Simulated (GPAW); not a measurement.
# A GW run on WS2 (Tungstenite) in GPAW, with inputs changed

What do changed inputs do to GW on WS2 (Tungstenite)?

Calculated with GPAW 26.7.0; LDA and many-body steps on it, plane waves.

The database entry behind the starting cell differs from later determinations by our own check (an axis about 1.4 % long against later determinations), so it need not match the best structure at ambient conditions.

## (1) Set-up

It takes space group P6_3/mmc (No. 194, hexagonal). Conventional cell: a = 3.180 Å, b = 3.180 Å, c = 12.500 Å, α = 90.00°, β = 90.00°, γ = 120.00°. Nearest to W lie 6 S at 2.41 Å. Nearest to S lie 3 W at 2.41 Å. Farther neighbours and most contacts between anions are not listed.

Coordinates:

```
W S
1.0
     3.18000    0.00000    0.00000
    -1.59000    2.75396    0.00000
     0.00000    0.00000   12.50000
W S
2 4
Direct
  0.33333 0.66667 0.25000
  0.66667 0.33333 0.75000
  0.33333 0.66667 0.62500
  0.66667 0.33333 0.12500
  0.33333 0.66667 0.87500
  0.66667 0.33333 0.37500
```

The cell and positions come from the Crystallography Open Database and are kept as given unless a step says otherwise. Spin-orbit coupling is left out unless a step names it.

## (2) Base

This step: GPAW 26.7.0; G0W0 on LDA, plane waves, PAW.

Now the one-shot GW correction: screening in the RPA, then the self-energy of the levels asked for.

Input file run.py:

```python
import json
import numpy as np
from gpaw.mpi import world
from gpaw.response.g0w0 import G0W0

gw = G0W0('full.gpw',
    filename='gw',
    kpts=[0, 4, 8],
    bands=(24, 28),
    ecut=100,
    nbands=248,
    integrate_gamma='WS',
    ppa=True)
gw.calculate()
res = {mode: {k: v for k, v in r.items() if k != 'sigma_eskwn'}
       for mode, r in gw.all_results.items()}

if world.rank == 0:
    with open('result.json', 'w') as f:
        json.dump(res, f, default=lambda x: x.tolist())
```

Run with:

```console
> mpirun -n 4 gpaw python run.py
```

Numbers of over 12 decimals in the logs are rounded to 6 here.

The program printed:

```text
Using integrator: PointIntegrator
FrequencyGridDescriptor(from 0.000+0.000j to 0.000+27.211j eV, 2 points)
Nonperiodic BCs:  [False False False]
Using integrator: PointIntegrator
FrequencyGridDescriptor(from 0.000+0.000j to 0.000+27.211j eV, 2 points)
Nonperiodic BCs:  [False False False]
  ___  _ _ _
 |   || | | |
 | | || | | |
 |__ ||_____|
 |___|

BZ k-points: Symmetries present (total): 12

  [... matrices ...]
72 k-points: 6 x 6 x 2 Monkhorst-Pack grid + [1/12,1/12,1/4]
14 k-points in the irreducible part of the Brillouin zone
       k-points in crystal coordinates                weights
   0:     0.00000000    0.00000000    0.00000000          1/72
   1:     0.00000000    0.00000000    0.50000000          1/72
   2:     0.16666667    0.00000000    0.00000000          6/72
   3:     0.16666667    0.00000000    0.50000000          6/72
   4:     0.33333333   -0.16666667    0.00000000          6/72
   5:     0.33333333   -0.16666667    0.50000000          6/72
   6:     0.33333333    0.00000000    0.00000000          6/72
   7:     0.33333333    0.00000000    0.50000000          6/72
   8:     0.33333333    0.33333333    0.00000000          2/72
   9:     0.33333333    0.33333333    0.50000000          2/72
          ...
  13:     0.50000000    0.50000000    0.50000000          3/72

Distributing spins, k-points and bands (1 x 3 x 4) over 4 processes
Number of blocks: 1

Quasi particle states:
k-points (IBZ indices): [0, 4, 8]
Band range: (24, 28)
  [... matrices ...]
Computational parameters:
Plane wave cut-off: 100 eV
Number of bands: 248
Coulomb cutoff: None
Broadening: 0.1 eV

fxc modes: GW
Kernel: RPA
Using Godby-Needs plasmon-pole approximation:
  Fitting energy: i*E0, E0 = 1.000 Hartree
Summing all q:

Calculating screened Coulomb potential
No Coulomb truncation
FrequencyGridDescriptor(from 0.000+0.000j to 0.000+27.211j eV, 2 points)
Removing empty qpoint cache files...

Calculating chi0 body with:
    Ground state adapter containing:
    Number of spins: 1
    Number of kpoints: 72
    Number of irreducible kpoints: 14
    Number of completely occupied states: 26
    Number of partially occupied states: 26
    Occupied states memory: 6.3984375 M / cpu

    Linear response parametrization:
    q_c: [1.3877787807814457e-17, 1.3877787807814457e-17, 0.0]
    Number of frequency points: 2
    Planewave cutoff: 100.0
    Number of bands: 248
    Number of planewaves: 267
    Broadening (eta): 1e-06
    comm.size: 4
    kncomm.size: 4
    blockcomm.size: 1

    Memory estimate of potentially large arrays:
        chi0_wGG: 2.175568 M / cpu
Integrating chi0 body.

Symmetries of q_c:
    Direct symmetries (Uq -> q): 12
    Indirect symmetries (TUq -> q): 0
In total 12 allowed symmetries.

  [... matrices ...]
14 groups of equivalent kpoints. 80.555556% reduction.

Integral kind: response function
Integrating chi0 head and wings.

Symmetries of q_c:
    Direct symmetries (Uq -> q): 12
    Indirect symmetries (TUq -> q): 0
In total 12 allowed symmetries.

  [... matrices ...]
14 groups of equivalent kpoints. 80.555556% reduction.

Integral kind: response function wings

Calculating chi0 body with:
    Ground state adapter containing:
    Number of spins: 1
    Number of kpoints: 72
    Number of irreducible kpoints: 14
    Number of completely occupied states: 26
    Number of partially occupied states: 26
[... the further q-points ...]

Results:
f:      Occupation numbers
eps:     KS-eigenvalues [eV]
vxc:     KS vxc [eV]
exx:     Exact exchange [eV]
sigma:   Self-energies [eV]
dsigma:  Self-energy derivatives
Z:       Renormalization factors
qp:      QP-energies [eV]

k-point 0 (0): (0.000, 0.000, 0.000)                GW
band       f     eps     vxc     exx   sigma  dsigma       Z      qp
                                                                   GW
  24   1.000   7.030 -17.252 -18.118   1.098  -0.264   0.791   7.214
  25   1.000   8.176 -19.092 -19.393   0.668  -0.267   0.789   8.466
  26   0.000  10.400 -18.631 -13.755  -3.782  -0.265   0.791  11.265
  27   0.000  10.400 -18.631 -13.755  -3.782  -0.265   0.791  11.265

k-point 1 (4): (0.333, -0.167, 0.000)                GW
band       f     eps     vxc     exx   sigma  dsigma       Z      qp
                                                                   GW
  24   1.000   6.635 -18.293 -19.460   1.429  -0.272   0.786   6.841
  25   1.000   6.668 -18.381 -19.501   1.408  -0.272   0.786   6.895
[...]
k-point 2 (8): (0.333, 0.333, 0.000)                GW
band       f     eps     vxc     exx   sigma  dsigma       Z      qp
                                                                   GW
[...]
25   1.000   7.584 -18.806 -19.083   0.679  -0.265   0.791   7.901
  26   0.000   9.302 -20.191 -15.763  -3.255  -0.262   0.793  10.231
  27   0.000   9.302 -20.191 -15.763  -3.255  -0.262   0.793  10.231
```

The job ended after 5.2 min (4 MPI ranks of Arm Neoverse V1, shared host; peak memory 1.8 GiB; 21 min of CPU time).

Numbers from this step:

- G0W0 gap on the points computed: 1.393 eV
- least direct G0W0 gap on the computed points: 2.330 eV
- Z at the valence top: 0.7890
- Z at the conduction bottom: 0.7974
- starting gap on the mesh: 0.9686 eV
- k of the valence top: 0, 0, 0
- k of the conduction bottom: 0.3333, -0.1667, 0

The gap on the mesh goes from 0.97 eV to 1.39 eV, a correction of +0.42 eV.

## (3) Fewer bands

Changes to run.py since step 2:

```diff
@@ -10,3 +10,3 @@
     ecut=100,
-    nbands=248,
+    nbands=46,
     integrate_gamma='WS',
```

Run with:

```console
> mpirun -n 4 gpaw python run.py
```

The program printed:

```text
Using integrator: PointIntegrator
FrequencyGridDescriptor(from 0.000+0.000j to 0.000+27.211j eV, 2 points)
Nonperiodic BCs:  [False False False]
Using integrator: PointIntegrator
FrequencyGridDescriptor(from 0.000+0.000j to 0.000+27.211j eV, 2 points)
Nonperiodic BCs:  [False False False]
  ___  _ _ _
 |   || | | |
 | | || | | |
 |__ ||_____|
 |___|

BZ k-points: Symmetries present (total): 12

  [... matrices ...]
72 k-points: 6 x 6 x 2 Monkhorst-Pack grid + [1/12,1/12,1/4]
14 k-points in the irreducible part of the Brillouin zone
       k-points in crystal coordinates                weights
   0:     0.00000000    0.00000000    0.00000000          1/72
   1:     0.00000000    0.00000000    0.50000000          1/72
   2:     0.16666667    0.00000000    0.00000000          6/72
[...]
9:     0.33333333    0.33333333    0.50000000          2/72
          ...
  13:     0.50000000    0.50000000    0.50000000          3/72

Distributing spins, k-points and bands (1 x 3 x 4) over 4 processes
Number of blocks: 1

Quasi particle states:
k-points (IBZ indices): [0, 4, 8]
Band range: (24, 28)
  [... matrices ...]
Computational parameters:
Plane wave cut-off: 100 eV
Number of bands: 46
Coulomb cutoff: None
Broadening: 0.1 eV

fxc modes: GW
Kernel: RPA
Using Godby-Needs plasmon-pole approximation:
  Fitting energy: i*E0, E0 = 1.000 Hartree
Summing all q:

Calculating screened Coulomb potential
No Coulomb truncation
FrequencyGridDescriptor(from 0.000+0.000j to 0.000+27.211j eV, 2 points)
Removing empty qpoint cache files...

Calculating chi0 body with:
    Ground state adapter containing:
    Number of spins: 1
    Number of kpoints: 72
    Number of irreducible kpoints: 14
    Number of completely occupied states: 26
[...]
comm.size: 4
    kncomm.size: 4
    blockcomm.size: 1

    Memory estimate of potentially large arrays:
        chi0_wGG: 2.175568 M / cpu
Integrating chi0 body.

Symmetries of q_c:
    Direct symmetries (Uq -> q): 12
    Indirect symmetries (TUq -> q): 0
In total 12 allowed symmetries.

  [... matrices ...]
14 groups of equivalent kpoints. 80.555556% reduction.

Integral kind: response function
Integrating chi0 head and wings.

Symmetries of q_c:
    Direct symmetries (Uq -> q): 12
    Indirect symmetries (TUq -> q): 0
In total 12 allowed symmetries.

  [... matrices ...]
14 groups of equivalent kpoints. 80.555556% reduction.

Integral kind: response function wings

Calculating chi0 body with:
    Ground state adapter containing:
    Number of spins: 1
    Number of kpoints: 72
    Number of irreducible kpoints: 14
    Number of completely occupied states: 26
    Number of partially occupied states: 26
[... the further q-points ...]

Results:
f:      Occupation numbers
eps:     KS-eigenvalues [eV]
vxc:     KS vxc [eV]
exx:     Exact exchange [eV]
sigma:   Self-energies [eV]
dsigma:  Self-energy derivatives
Z:       Renormalization factors
qp:      QP-energies [eV]

k-point 0 (0): (0.000, 0.000, 0.000)                GW
band       f     eps     vxc     exx   sigma  dsigma       Z      qp
                                                                   GW
  24   1.000   7.030 -17.252 -18.118   2.236  -0.269   0.788   8.110
  25   1.000   8.176 -19.092 -19.393   1.928  -0.267   0.789   9.461
  26   0.000  10.400 -18.631 -13.755  -2.257  -0.248   0.801  12.498
[...]
k-point 1 (4): (0.333, -0.167, 0.000)                GW
band       f     eps     vxc     exx   sigma  dsigma       Z      qp
                                                                   GW
[...]
k-point 2 (8): (0.333, 0.333, 0.000)                GW
band       f     eps     vxc     exx   sigma  dsigma       Z      qp
                                                                   GW
[...]
26   0.000   9.302 -20.191 -15.763  -1.937  -0.263   0.791  11.273
  27   0.000   9.302 -20.191 -15.763  -1.937  -0.263   0.791  11.273
```

Elapsed: 54 s, on 4 MPI ranks; peak memory 1.8 GiB.

This step gave:

| Quantity | Value |
| --- | --- |
| G0W0 gap on the points computed | 1.440 eV |
| least direct G0W0 gap on the computed points | 2.407 eV |
| Z at the valence top | 0.7895 |
| Z at the conduction bottom | 0.8013 |
| starting gap on the mesh | 0.9686 eV |
| k of the valence top | 0, 0, 0 |
| k of the conduction bottom | 0.3333, -0.1667, 0 |

## (4) Low response cutoff

Changes to run.py since step 3:

```diff
@@ -9,4 +9,4 @@
     bands=(24, 28),
-    ecut=100,
-    nbands=46,
+    ecut=10,
+    nbands=248,
     integrate_gamma='WS',
```

Run with:

```console
> mpirun -n 4 gpaw python run.py
```

The program printed:

```text
Using integrator: PointIntegrator
FrequencyGridDescriptor(from 0.000+0.000j to 0.000+27.211j eV, 2 points)
Nonperiodic BCs:  [False False False]
Using integrator: PointIntegrator
FrequencyGridDescriptor(from 0.000+0.000j to 0.000+27.211j eV, 2 points)
Nonperiodic BCs:  [False False False]
  ___  _ _ _
 |   || | | |
 | | || | | |
 |__ ||_____|
 |___|

BZ k-points: Symmetries present (total): 12

  [... matrices ...]
72 k-points: 6 x 6 x 2 Monkhorst-Pack grid + [1/12,1/12,1/4]
14 k-points in the irreducible part of the Brillouin zone
       k-points in crystal coordinates                weights
   0:     0.00000000    0.00000000    0.00000000          1/72
   1:     0.00000000    0.00000000    0.50000000          1/72
   2:     0.16666667    0.00000000    0.00000000          6/72
[...]
9:     0.33333333    0.33333333    0.50000000          2/72
          ...
  13:     0.50000000    0.50000000    0.50000000          3/72

Distributing spins, k-points and bands (1 x 3 x 4) over 4 processes
Number of blocks: 1

Quasi particle states:
k-points (IBZ indices): [0, 4, 8]
Band range: (24, 28)
  [... matrices ...]
Computational parameters:
Plane wave cut-off: 10 eV
Number of bands: 248
Coulomb cutoff: None
Broadening: 0.1 eV

fxc modes: GW
Kernel: RPA
Using Godby-Needs plasmon-pole approximation:
  Fitting energy: i*E0, E0 = 1.000 Hartree
Summing all q:

Calculating screened Coulomb potential
No Coulomb truncation
FrequencyGridDescriptor(from 0.000+0.000j to 0.000+27.211j eV, 2 points)
Removing empty qpoint cache files...

Calculating chi0 body with:
    Ground state adapter containing:
    Number of spins: 1
    Number of kpoints: 72
    Number of irreducible kpoints: 14
    Number of completely occupied states: 26
[...]
comm.size: 4
    kncomm.size: 4
    blockcomm.size: 1

    Memory estimate of potentially large arrays:
        chi0_wGG: 0.00149536 M / cpu
Integrating chi0 body.

Symmetries of q_c:
    Direct symmetries (Uq -> q): 12
    Indirect symmetries (TUq -> q): 0
In total 12 allowed symmetries.

  [... matrices ...]
14 groups of equivalent kpoints. 80.555556% reduction.

Integral kind: response function
Integrating chi0 head and wings.

Symmetries of q_c:
    Direct symmetries (Uq -> q): 12
    Indirect symmetries (TUq -> q): 0
In total 12 allowed symmetries.

  [... matrices ...]
14 groups of equivalent kpoints. 80.555556% reduction.

Integral kind: response function wings

Calculating chi0 body with:
    Ground state adapter containing:
    Number of spins: 1
    Number of kpoints: 72
    Number of irreducible kpoints: 14
    Number of completely occupied states: 26
    Number of partially occupied states: 26
[... the further q-points ...]

Results:
f:      Occupation numbers
eps:     KS-eigenvalues [eV]
vxc:     KS vxc [eV]
exx:     Exact exchange [eV]
sigma:   Self-energies [eV]
dsigma:  Self-energy derivatives
Z:       Renormalization factors
qp:      QP-energies [eV]

k-point 0 (0): (0.000, 0.000, 0.000)                GW
band       f     eps     vxc     exx   sigma  dsigma       Z      qp
                                                                   GW
  24   1.000   7.030 -17.252 -18.118   1.835  -0.207   0.829   7.833
  25   1.000   8.176 -19.092 -19.393   1.423  -0.199   0.834   9.112
  26   0.000  10.400 -18.631 -13.755  -2.942  -0.195   0.837  12.018
[...]
k-point 1 (4): (0.333, -0.167, 0.000)                GW
band       f     eps     vxc     exx   sigma  dsigma       Z      qp
                                                                   GW
[...]
k-point 2 (8): (0.333, 0.333, 0.000)                GW
band       f     eps     vxc     exx   sigma  dsigma       Z      qp
                                                                   GW
[...]
26   0.000   9.302 -20.191 -15.763  -2.468  -0.198   0.835  10.937
  27   0.000   9.302 -20.191 -15.763  -2.468  -0.198   0.835  10.937
```

The job ended after 3.3 min (4 MPI ranks; peak memory 1.8 GiB; 13 min of CPU time).

This step gave:

| Property | Result |
| --- | --- |
| G0W0 gap on the points computed | 1.344 eV |
| least direct G0W0 gap on the computed points | 2.307 eV |
| Z at the valence top | 0.8342 |
| Z at the conduction bottom | 0.8366 |
| starting gap on the mesh | 0.9686 eV |
| k of the valence top | 0, 0, 0 |
| k of the conduction bottom | 0.3333, -0.1667, 0 |

## (5) Fit frequency of the plasmon pole

Changes to run.py since step 4:

```diff
@@ -9,6 +9,7 @@
     bands=(24, 28),
-    ecut=10,
+    ecut=100,
     nbands=248,
     integrate_gamma='WS',
-    ppa=True)
+    ppa=True,
+    E0=10.0)
 gw.calculate()
```

Run with:

```console
> mpirun -n 4 gpaw python run.py
```

The program printed:

```text
Using integrator: PointIntegrator
FrequencyGridDescriptor(from 0.000+0.000j to 0.000+10.000j eV, 2 points)
Nonperiodic BCs:  [False False False]
Using integrator: PointIntegrator
FrequencyGridDescriptor(from 0.000+0.000j to 0.000+10.000j eV, 2 points)
Nonperiodic BCs:  [False False False]
  ___  _ _ _
 |   || | | |
 | | || | | |
 |__ ||_____|
 |___|

BZ k-points: Symmetries present (total): 12

  [... matrices ...]
72 k-points: 6 x 6 x 2 Monkhorst-Pack grid + [1/12,1/12,1/4]
14 k-points in the irreducible part of the Brillouin zone
[...]
26   0.000  10.400 -18.631 -13.755  -3.671  -0.309   0.764  11.320
[...]
k-point 1 (4): (0.333, -0.167, 0.000)                GW
band       f     eps     vxc     exx   sigma  dsigma       Z      qp
                                                                   GW
[...]
k-point 2 (8): (0.333, 0.333, 0.000)                GW
band       f     eps     vxc     exx   sigma  dsigma       Z      qp
                                                                   GW
[...]
26   0.000   9.302 -20.191 -15.763  -3.128  -0.311   0.763  10.293
  27   0.000   9.302 -20.191 -15.763  -3.128  -0.311   0.763  10.293
```

Run time: 5.2 min. Hardware: 4 MPI ranks; peak memory 1.8 GiB.

Numbers from this step:

```yaml
g0w0_gap_on_the_points_computed: 1.375 eV
least_direct_g0w0_gap_on_the_computed_points: 2.276 eV
starting_gap_on_the_mesh: 0.9686 eV
k_of_the_valence_top: 0, 0, 0
k_of_the_conduction_bottom: 0.3333, -0.1667, 0
```

Against G0W0 in GPAW (6×6×2 mesh, 248 bands, screening to 100 eV, Godby-Needs plasmon pole), the gap moves by −0.019 eV.

(Continued in part 2 of 2.)

[Paths, hosts, dates, memory and timing lines, banners, echoed tables and standing remarks are left out of the program output.]

[Logs are printed without paths, hosts, clocks, repeated set-up lines and the standing remarks that a program may print on its own settings, such as how far it seeks lower states.]

[Runs of the session that timed out or met a known fault of the program may be left out.]

[Hosts, paths, dates, database ids (printed as entryN), source tags and the programs' standing remarks are cut or masked in the printed files.]
